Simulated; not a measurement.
## Bands by layer and vacuum level of the (001) face of SnSb (slab Sn6Sb5)

How far below the vacuum do the levels of the (001) face of SnSb (slab Sn6Sb5) lie, and where along the normal do they sit?

Main program and level: unnamed code; DFT, PBEsol, plane-wave PAW, default files, scalar-relativistic, in the first sound run; inputs show where later runs differ.

Report form: the programs' logs are mostly left out.

The database entry behind the starting cell is an old determination (1935), so it need not match the best structure at ambient conditions.

**1. The structure**

It takes space group R-3m (No. 166, trigonal). Conventional cell: a = 4.307 Å, b = 4.307 Å, c = 10.721 Å, α = 90.00°, β = 90.00°, γ = 120.00°. Nearest to Sb lie 6 Sn at 3.06 Å. Nearest to Sn lie 6 Sb at 3.06 Å. Farther neighbours are not listed.

**2. The crystal that the slab is cut from**

The crystal itself, as given and without relaxation, is the reference for what the surface changes.

File input.yaml:

```yaml
crystal:
  lattice:
    - [2.1534146819, 1.2432745463, 3.5737473948]
    - [-2.1534146819, 1.2432745463, 3.5737473948]
    - [0.0, -2.4865490925, 3.5737473948]
  atoms:
    - { symbol: Sb, position: [0.5, 0.5, 0.5] }
    - { symbol: Sn, position: [0.0, 0.0, 0.0] }
kpoints:
  mp_grid: { grid: [6, 6, 6] }
scf:
  occupations: { method: fermi_dirac, width: 0.05 }
  n_extra_bands: 4
hamiltonian:
  xc: pbesol
  pseudopotentials: { kind: paw }
output:
  forces: true
  stress: true
```

On the command line:

```
$ dft run input.yaml --threads 4 --pin off --max-ram 14336MiB --backend cpu --events-out ev --progress --plain --runs-dir out
```

Run time: 0.59 s. Hardware: 4 threads of Arm Neoverse V2, shared host; peak memory 0.36 GiB; 1.8 s of CPU time.

Numbers from this step:

```yaml
free_energy: -12357.9110 eV
energy_at_zero_smearing: -12357.9065 eV
smearing_term_ts: 0.009003 eV
fermi_energy: 9.814 eV
symmetry_operations: 12
pressure: -1.145 GPa
```

The run ends at a pressure of -1.15 GPa.

**3. Relaxation**

System of this step: Sn6Sb5. The cell holds 11 atoms: 6 Sn and 5 Sb. Cell: a = 4.307 Å, b = 4.307 Å, c = 31.869 Å, α = 90.0°, β = 90.0°, γ = 120.0°. It derives from SnSb. How the cell was made: not stoichiometric; both faces alike. Regions: L1, 1 atom (1 Sn); L2, 1 atom (1 Sb); L3, 1 atom (1 Sn); mid, 1 atom (1 Sb); rest, 7 atoms (3 Sb and 4 Sn). Vacuum lies along c.

Levels and vacuum steps follow bond lengths, so the atoms are relaxed first. 5 atoms are held to stand for the bulk.

File input.yaml:

```yaml
crystal:
  lattice:
    - [4.3068293638, 0.0, 0.0]
    - [-2.1534146819, 3.7298236388, 0.0]
    - [0.0, 0.0, 31.868736974]
  atoms:
    - { symbol: Sn, position: [0.0, 0.0, 0.780348998] }
    - { symbol: Sb, position: [0.333333333, 0.666666667, 0.724279199] }
    - { symbol: Sn, position: [0.666666667, 0.333333333, 0.668209399] }
    - { symbol: Sb, position: [0.0, 0.0, 0.612139599] }
    - { symbol: Sn, position: [0.333333333, 0.666666667, 0.5560698] }
    - { symbol: Sb, position: [0.666666667, 0.333333333, 0.5] }
    - { symbol: Sn, position: [0.0, 0.0, 0.4439302] }
    - { symbol: Sb, position: [0.333333333, 0.666666667, 0.387860401] }
    - { symbol: Sn, position: [0.666666667, 0.333333333, 0.331790601] }
    - { symbol: Sb, position: [0.0, 0.0, 0.275720801] }
    - { symbol: Sn, position: [0.333333333, 0.666666667, 0.219651002] }
kpoints:
  mp_grid: { grid: [12, 12, 1] }
scf:
  occupations: { method: fermi_dirac, width: 0.05 }
  n_extra_bands: 10
hamiltonian:
  xc: pbesol
  pseudopotentials: { kind: paw }
output:
  forces: true
  write_potential: true
  volumetric_format: []
relax:
  f_tol: 0.03
  max_steps: 45
  constraints: [{ sites: [3, 4, 5, 6, 7] }]
```

Wall time 43 s (4 threads); peak memory 1.7 GiB.

The steps of the relaxation:

```tsv
step	energy less that of the first step (eV)	largest force component (eV/Å)
1	0.0000	0.7688
2	-0.1667	0.1292
3	-0.1703	0.0322
4	-0.1722	0.0034
```

Forces are held to the 12 operations that the run works with; a distortion that breaks them can't arise in this run.

The atoms that moved most (Å):

```tsv
atom	dx	dy	dz	length
Sb10	0.000	0.000	-0.116	0.116
Sb2	0.000	0.000	0.116	0.116
Sn1	0.000	0.000	-0.093	0.093
Sn11	0.000	0.000	0.093	0.093
Sn3	0.000	0.000	-0.081	0.081
Sn9	0.000	0.000	0.081	0.081
```

Numbers from this step:

```
free energy               : -67738.3501 eV
energy at zero smearing   : -67738.3231 eV
smearing term TS          : 0.05403 eV
Fermi energy              : 4.396 eV
work function, upper face : 4.459 eV
work function, lower face : 4.459 eV
```

The relaxation ends 16 meV an atom lower, with a largest force component of 0.0034 eV/Å on the free atoms.

**4. Layer-resolved bands, DOS and potential**

This is the main run. States are solved along the surface zone's path and weighed by where they lie along the normal, since photoemission sees the top layers.

File input.yaml:

```yaml
crystal:
  lattice:
    - [4.3068293638, 0.0, 0.0]
    - [-2.1534146819, 3.7298236388, 0.0]
    - [0.0, 0.0, 31.868736974]
  atoms:
    - { symbol: Sn, position: [0.0, 0.0, 0.7774260794] }
    - { symbol: Sb, position: [0.3333333333, 0.6666666667, 0.7279115444] }
    - { symbol: Sn, position: [0.6666666667, 0.3333333333, 0.6656579271] }
    - { symbol: Sb, position: [0.0, 0.0, 0.612139599] }
    - { symbol: Sn, position: [0.3333333333, 0.6666666667, 0.5560698] }
    - { symbol: Sb, position: [0.6666666667, 0.3333333333, 0.5] }
    - { symbol: Sn, position: [0.0, 0.0, 0.4439302] }
    - { symbol: Sb, position: [0.3333333333, 0.6666666667, 0.387860401] }
    - { symbol: Sn, position: [0.6666666667, 0.3333333333, 0.3343420729] }
    - { symbol: Sb, position: [0.0, 0.0, 0.2720884556] }
    - { symbol: Sn, position: [0.3333333333, 0.6666666667, 0.2225739206] }
kpoints:
  mp_grid: { grid: [12, 12, 1] }
scf:
  occupations: { method: fermi_dirac, width: 0.05 }
  n_extra_bands: 18
hamiltonian:
  xc: pbesol
  pseudopotentials: { kind: paw }
output:
  forces: true
  write_potential: true
  volumetric_format: []
  dos:
    projected: true
    de: 0.05
    e_range: [-30, 12]
    method: { smearing: { sigma: 0.15, scheme: gaussian } }
  eigenstates:
    kpoints:
      - [0.33333333, 0.33333333, 0.0]
      - [0.3125, 0.3125, 0.0]
      - [0.29166667, 0.29166667, 0.0]
      - [0.27083333, 0.27083333, 0.0]
      - [0.25, 0.25, 0.0]
      - [0.22916667, 0.22916667, 0.0]
      # [... 30 more points ...]
      - [0.375, 0.25, 0.0]
      - [0.35416667, 0.29166667, 0.0]
    e_range: [-8.0, 4.0]
    unfold:
      supercell_matrix: [[1, 0, 0], [0, 1, 0], [0, 0, 1]]
      layers:
        axis: 3
        edges: [0.097059, 0.303215, 0.419357, 0.580643, 0.696783, 0.90294]
```

Elapsed: 42 s, on 4 threads; peak memory 2.1 GiB.

This step gave:

```yaml
zero_of_energy: Fermi level
share_of_occupied_states_in_no_projected_shell: 0.0021 of the occupied states in the window
dos_at_the_fermi_level: 6.542 states/eV/cell
```

A(k,E), total over k along the path and E. Zero: Fermi level.

Ten even steps from '_' (0.4 eV⁻¹) to '@' (9.9 eV⁻¹), each cell a mean:
```
........::::::..--==----------------------------::--..::....
::::::::::::--------====--==--====----::::::------..::::::::
..::::::....::----==============----------::::::..::--::::..
::....::::::::----==========++==----::::::::::..::::::....::
::::::::::::::::::::--++****==--::::::::::::::::::::::::::::
__________......::--========--::..........::::::::....______
____....::::::------::----------::......................____
::::::::::::--------++##@@%%++++======--::::......::::::::::
..::..::::::::::--++**##**####++++==------::::::::::::::....
--::::::::--::--======::....--++==========--==----::::::----
..::::::::::--------..______..::--======--------------::....
::::::::::--------..__________..::::::--==========--::::::::
::--------::----..______....____........::::::::--------::::
--------::--::..____..____________................::--------
==----::::..______................____................::--==
........________....____________....____....................
______________::......________........________....__________
__________..::....________________....::........____________
________..--::........________..........::::..........______
....::--==::..______________________..............::::::....
====++==::::..........________..........::..........::--====
--::..________..__________________..____............::::::--
```
Columns: k along the path (Å⁻¹) from 0 to 2.30; rows upwards: E (eV) from -7.7 to 3.49.

A(k,E), top over k along the path and E. Zero: Fermi level.

Values in eV⁻¹, 12 rows by 16 columns, each cell a mean:
```
0.50 0.42 0.56 0.64 0.72 0.86 0.91 0.87 0.90 0.79 0.67 0.64 0.64 0.56 0.53 0.53
0.45 0.58 0.57 0.65 0.80 0.95 0.86 0.94 0.84 0.59 0.61 0.60 0.51 0.63 0.61 0.43
0.42 0.44 0.47 0.46 0.48 0.72 1.03 0.90 0.56 0.45 0.46 0.56 0.67 0.58 0.44 0.43
0.24 0.28 0.38 0.51 0.61 0.59 0.88 0.74 0.57 0.51 0.46 0.45 0.43 0.39 0.29 0.24
0.51 0.54 0.57 0.61 0.80 1.28 1.36 1.40 1.17 0.97 0.75 0.57 0.52 0.51 0.56 0.50
0.73 0.71 0.64 0.70 0.80 0.53 0.15 0.26 0.64 0.75 0.88 0.90 0.87 0.74 0.66 0.73
0.59 0.57 0.66 0.65 0.41 0.12 0.14 0.12 0.21 0.40 0.48 0.57 0.62 0.70 0.61 0.59
0.56 0.57 0.47 0.27 0.11 0.19 0.21 0.21 0.15 0.19 0.26 0.31 0.31 0.37 0.56 0.58
0.23 0.18 0.11 0.11 0.30 0.25 0.18 0.20 0.29 0.24 0.13 0.17 0.20 0.19 0.19 0.23
0.07 0.08 0.19 0.51 0.35 0.25 0.22 0.23 0.28 0.42 0.43 0.24 0.19 0.15 0.08 0.07
0.50 0.71 0.77 0.39 0.25 0.22 0.21 0.22 0.23 0.29 0.46 0.52 0.45 0.51 0.58 0.50
0.56 0.35 0.17 0.16 0.18 0.19 0.18 0.18 0.19 0.18 0.20 0.34 0.41 0.42 0.45 0.56
```
Columns: k along the path (Å⁻¹) from 0 to 2.30; rows upwards: E (eV) from -7.7 to 3.49.

A(k,E), middle over k along the path and E. Zero: Fermi level.

Ten even steps from '_' (0.09 eV⁻¹) to '@' (2.32 eV⁻¹), each cell a mean:
```
______....::::..--====------==--==--====----------==::....__
........::::::--::--============----::::::----====::........
....::::....::------====++++====--::::::::::::::..::::::....
::::::::::::--------==++====++==------::::......::::::::::::
::--::::::::::::::::--++####++------------------::::------::
________........::--++++======--::........::::::::....______
__....::::::::--====--------==--::......................____
----::::::::--==----++##@@%%++++====----::::....::::::::----
......::::----::--++**####%%##++++----::--::----::::::::....
::::::::::--::--====++--....==++++++====----------::::..::::
..::::::--::--==--==::______..::==++++==--------------::....
::::::::::==----==::__________..::::--++++++======::::::--::
--==----==::::--::____......____......::::------====--::----
--------::--==..____..______....__................--++==----
++++======--..____..__________....__........______....--++++
----::::..______..______________....__..::............::::--
______________........________........____....::::....______
____________::....________________................__________
________..::::......................................________
______::==::..______________________................::..____
--==****==::....____________________..::::..........::====--
**++::..____........____________........::::........::--==**
```
Columns: k along the path (Å⁻¹) from 0 to 2.30; rows upwards: E (eV) from -7.7 to 3.49.

Peaks of A(k,E) at the labelled points: for each region the eleven nearest the zero at most, each over 6 % of that point's highest, and the highest may be left out; weight and spread sum the levels within three half widths or 0.3 eV, so near peaks share levels. Peaks of the spectral function, the first 40 of 96 rows:

```tsv
point	weight on	E (eV)	A (1/eV)	weight near the peak	rms spread of levels (eV)
K	total	-6.86	4.347	6	0.218
K	total	-4.08	5.53	4	0.15
K	total	-3.28	4.383	4	0.288
K	total	-2.42	3.949	3	0.247
K	total	-1.38	4.249	3	0.133
K	total	-0.76	2.576	3	0.244
K	total	-0.24	3.707	3	0.244
K	total	1.06	2.275	3	0.251
K	total	1.56	3.78	4	0.384
K	total	2.12	2.395	3	0.262
K	total	2.8	3.645	2	0
K	top	-3.74	0.67	0.751	0.319
K	top	-3.28	0.6	0.735	0.339
K	top	-2.94	0.594	0.867	0.374
K	top	-2.42	0.827	0.642	0.248
K	top	-1.38	1.201	0.834	0.123
K	top	-0.76	0.531	0.522	0.252
K	top	-0.24	0.628	0.522	0.252
K	top	1.04	0.446	0.509	0.261
K	top	1.56	0.614	0.74	0.417
K	top	2.12	0.524	0.535	0.275
K	top	2.8	0.843	0.464	0
K	middle	-4.08	2.053	1.277	0.068
K	middle	-3.26	1.052	0.921	0.224
K	middle	-2.96	1.046	1.303	0.361
K	middle	-2.42	0.898	0.866	0.262
K	middle	-1.38	0.759	0.511	0.134
K	middle	-0.74	0.559	0.797	0.225
K	middle	-0.24	1.06	0.797	0.225
K	middle	1.06	0.661	0.886	0.252
K	middle	1.56	1.071	1.073	0.362
K	middle	2.1	0.5	0.772	0.238
K	middle	2.8	0.688	0.368	0
Γ	total	-7.12	1.786	1	0
Γ	total	-6.04	1.776	1	0
Γ	total	-4.98	1.786	1	0
Γ	total	-3.86	1.815	1	0
Γ	total	-2.82	1.859	1	0
Γ	total	-0.52	11.77	12	0.214
Γ	total	1.14	8.413	8	0.331
```

The DOS has structure finer than the step of the table below, so its rows give means over 1 eV, whole bins alone (the curve runs from -30.0 to 3.92 eV). Peaks (eV: height): total -28.6: 161, -21.3: 149; Sb 5p -7.0: 1.64, -3.0: 3.54, -2.4: 4.21, -1.3: 4.42; Sn 5p -2.4: 3.39, -1.3: 3.42, 1.4: 6.79, 2.2: 4.18; Sn 5s -9.7: 0.813, -7.0: 3.91, 0.0: 0.842; Sb 5s -9.1: 5.00, -6.0: 1.000, 1.5: 0.836.

Table of DOS by E, zero at the Fermi level; means over each step; values in states/eV/cell:

```tsv
E (eV)	total	Sb 5p	Sn 5p	Sn 5s	Sb 5s	Sn 4d	Sb 4d
-29	33.6	5.3e-4	0.0215	0.00605	6.5e-5	0.00464	33.6
-28	16.4	2.3e-4	0.00972	0.00264	2.4e-5	0.00217	16.4
-27	0	0	0	0	0	0	0
-26	0	0	0	0	0	0	0
-25	0	0	0	0	0	0	0
-24	0	0	0	0	0	0	0
-23	0	0	0	0	0	0	0
-22	3.62	0.00468	3.6e-4	2.4e-5	0.00195	3.61	4.4e-4
-21	56.4	0.0554	0.00464	2.6e-4	0.0199	56.3	0.00643
-20	0	0	0	0	0	0	0
-19	0	0	0	0	0	0	0
-18	0	0	0	0	0	0	0
-17	0	0	0	0	0	0	0
-16	0	0	0	0	0	0	0
-15	0	0	0	0	0	0	0
-14	0	0	0	0	0	0	0
-13	0	0	0	0	0	0	0
-12	0.102	0.00266	0.00646	0.0399	0.0531	0	0
-11	1.74	0.105	0.264	0.518	0.848	5.3e-4	0
-10	3.95	0.228	0.820	0.742	2.15	0.00493	5.6e-4
-9	4.21	0.0825	0.777	0.383	2.94	0.0128	9.1e-4
-8	1.05	0.368	0.0228	0.634	0.0268	8.6e-4	3.1e-4
-7	5.22	1.36	0.208	3.23	0.413	0.00397	0.00345
-6	3.80	0.760	0.240	2.08	0.702	0.00353	0.00217
-5	1.86	0.487	0.317	0.671	0.376	0.00156	4.8e-4
-4	3.33	1.45	1.33	0.359	0.164	0.00313	0.00135
-3	5.58	2.78	2.33	0.287	0.137	0.00711	0.00254
-2	7.24	3.66	2.91	0.413	0.169	0.0102	0.00342
-1	7.57	3.78	2.90	0.582	0.193	0.0116	0.00360
0	5.63	2.47	2.22	0.666	0.151	0.00772	0.00324
1	4.92	0.564	3.62	0.171	0.392	0.00198	0.00603
2	6.26	1.37	3.85	0.223	0.510	0.00475	0.00500
3	6.56	1.87	2.96	0.326	0.284	0.00468	0.00301
```

Sums over each group's atoms; a table of it gives point samples, which can step over narrow peaks. DOS of the group against E, zero at the Fermi level; 7 of 18 lines; values in states/eV:

```tsv
E (eV)	other layers: Sb 5p	other layers: Sn 5p	other layers: Sn 5s	other layers: Sb 5s	middle: Sb 5p	layer 2: Sb 5p	layer 1: Sn 5p
-14	0	0	0	0	0	0	0
-12	2.7e-5	7.0e-5	9.3e-4	8.6e-4	6.4e-6	7.9e-6	1.4e-5
-10	0.139	0.542	0.485	1.21	0.0446	0.0453	0.0813
-8	0.169	0.00643	0.337	0.00672	0.0814	0.0290	0.00110
-6	0.490	0.199	1.50	0.579	0.183	0.244	0.0466
-4	1.09	1.10	0.299	0.128	0.337	0.255	0.106
-2	2.24	2.00	0.291	0.122	0.658	0.846	0.505
0	1.56	1.44	0.587	0.0933	0.764	0.328	0.678
2	0.777	2.03	0.145	0.295	0.353	0.219	0.725
```

Simulated valence spectra by photon energy, shown to 13 eV, since a deeper line would dwarf them at some energies; the 100 % can be that line's tail at the edge; this run's widths, added to any smearing of the DOS itself: Gaussian 0.3 eV, Lorentzian 0.2 eV plus 0.03 an eV of depth. Intensity against binding energy, zero at the Fermi level; values in % of the maximum within 13 eV:

```tsv
binding energy (eV)	21.2 eV	150 eV	1486.7 eV	5950 eV	9251.7 eV
-1.0	2.79	2.39	5.48	2.95	2.36
-0.5	6.18	4.69	9.04	5.72	4.68
0.0	43.4	29.9	47.4	36.3	30.4
0.5	84.8	56.2	86.8	66.6	55.4
1.0	94.5	60.3	95.5	72.8	60.2
1.5	95.1	58.9	94.5	71.3	58.5
2.0	93.6	56.1	93.0	69.9	57.2
2.5	86.7	49.2	85.8	63.8	51.8
3.0	73.7	43.6	75.3	56.4	46.2
3.5	53.5	34.4	58.3	44.0	36.4
4.0	40.1	33.3	50.9	40.2	34.5
4.5	24.2	29.8	40.2	33.4	30.0
5.0	13.1	35.3	37.2	34.1	32.5
5.5	12.4	52.5	49.4	48.2	47.2
6.0	18.0	82.9	73.1	73.3	72.0
6.5	21.1	94.7	83.0	83.2	81.7
7.0	23.9	90.9	87.8	88.1	86.3
7.5	17.3	56.3	61.0	59.4	57.8
8.0	8.01	27.9	33.1	29.7	28.7
8.5	5.11	31.1	34.4	31.7	31.1
9.0	10.9	85.4	83.0	85.5	85.5
9.5	14.1	94.4	92.2	94.6	94.3
10.0	11.9	72.3	72.7	72.3	71.7
10.5	8.51	53.3	56.0	53.6	52.8
11.0	4.71	35.0	40.9	36.6	35.8
11.5	-	18.5	26.9	20.4	19.5
12.0	-	8.07	17.9	9.32	8.23
12.5	-	4.97	16.1	6.10	4.85
```

Maxima picked by a test of local sharpness, so broad peaks and shoulders can be missing; peaks within 0.45 eV of a curve's cut are left out. Valence peaks, by row:

```tsv
photon energy (eV)	binding energy (eV)	height (% of the maximum within 13 eV)	main shell	its share (%)
21.2	9.45	14.18	Sn 5p	73.86
21.2	6.9	24.24	Sb 5p	87.65
21.2	1.9	94	Sb 5p	64.39
21.2	1.25	100	Sb 5p	64.53
150	28.55	256.9	Sb 4d	99.27
150	21.2	403.8	Sn 4d	99.42
150	9.25	100	Sb 5s	77.97
150	6.75	98.35	Sn 5s	76.47
150	3.9	34.07	Sn 5s	32.58
150	1.85	57.36	Sb 5p	41.72
150	1.25	63.35	Sb 5p	40.21
1487	28.55	2858	Sb 4d	99.51
1487	21.25	3496	Sn 4d	99.49
1487	9.3	96.66	Sb 5s	67.47
1487	6.85	90.3	Sn 5s	59.77
1487	1.9	93.65	Sb 5p	51.19
1487	1.25	100	Sb 5p	51.24
5950	28.55	569.6	Sb 4d	99.49
5950	21.25	659.1	Sn 4d	99.35
5950	9.3	100	Sb 5s	77.05
5950	6.85	90.77	Sn 5s	68.82
5950	1.9	70.56	Sb 5p	49.42
5950	1.25	75.88	Sb 5p	49.15
9252	28.55	279.3	Sb 4d	99.44
9252	21.25	319.7	Sn 4d	99.21
9252	9.25	100	Sb 5s	79.97
9252	6.85	89.02	Sn 5s	71.95
9252	1.9	57.88	Sb 5p	46.58
9252	1.25	62.55	Sb 5p	46.1
```

The planar mean, electrostatic potential oscillates, so the rows of the table below give means over windows of 1 Å about each position, cut where the curve ends. Its maxima inside the range that stand out by 2 % of the span (Å: eV): 7.1: -0.124, 9.7: -1.11, 10.6: -0.161, 14.2: -0.219, 17.7: -0.219, 21.2: -0.161, 22.1: -1.11, 24.8: -0.124. Its minima: 6.6: -1.09, 8.4: -4.50, 10.0: -1.82, 12.4: -4.48, 15.9: -4.40, 19.5: -4.48, 21.8: -1.82, 23.5: -4.50, 25.2: -1.09.

From the Fermi level. The planar mean, electrostatic potential by z; means over each step:

```tsv
z (Å)	planar mean, electrostatic potential (eV)
0	4.46
1	4.46
2	4.46
3	4.46
4	4.44
5	4.22
6	1.83
7	-0.815
8	-4.04
9	-3.45
10	-1.31
11	-1.64
12	-4.04
13	-3.30
14	-1.15
15	-2.67
16	-4.09
17	-2.36
18	-1.33
19	-3.55
20	-3.88
21	-1.31
22	-1.46
23	-3.80
24	-3.70
25	-0.655
26	2.43
27	4.28
28	4.44
29	4.46
30	4.46
31	4.46
```

[end of part 1 of 2]

[Logs are printed without paths, hosts, clocks, repeated set-up lines and the standing remarks that a program may print on its own settings, such as how far it seeks lower states.]

[Hosts, paths, dates, database ids (printed as entryN), source tags and the programs' standing remarks are cut or masked in the printed files.]

[Maps of the electrostatic potential energy from the program leave out the sawtooth potential of an applied field or a dipole correction, so their vacuum need not be flat; work functions include it.]
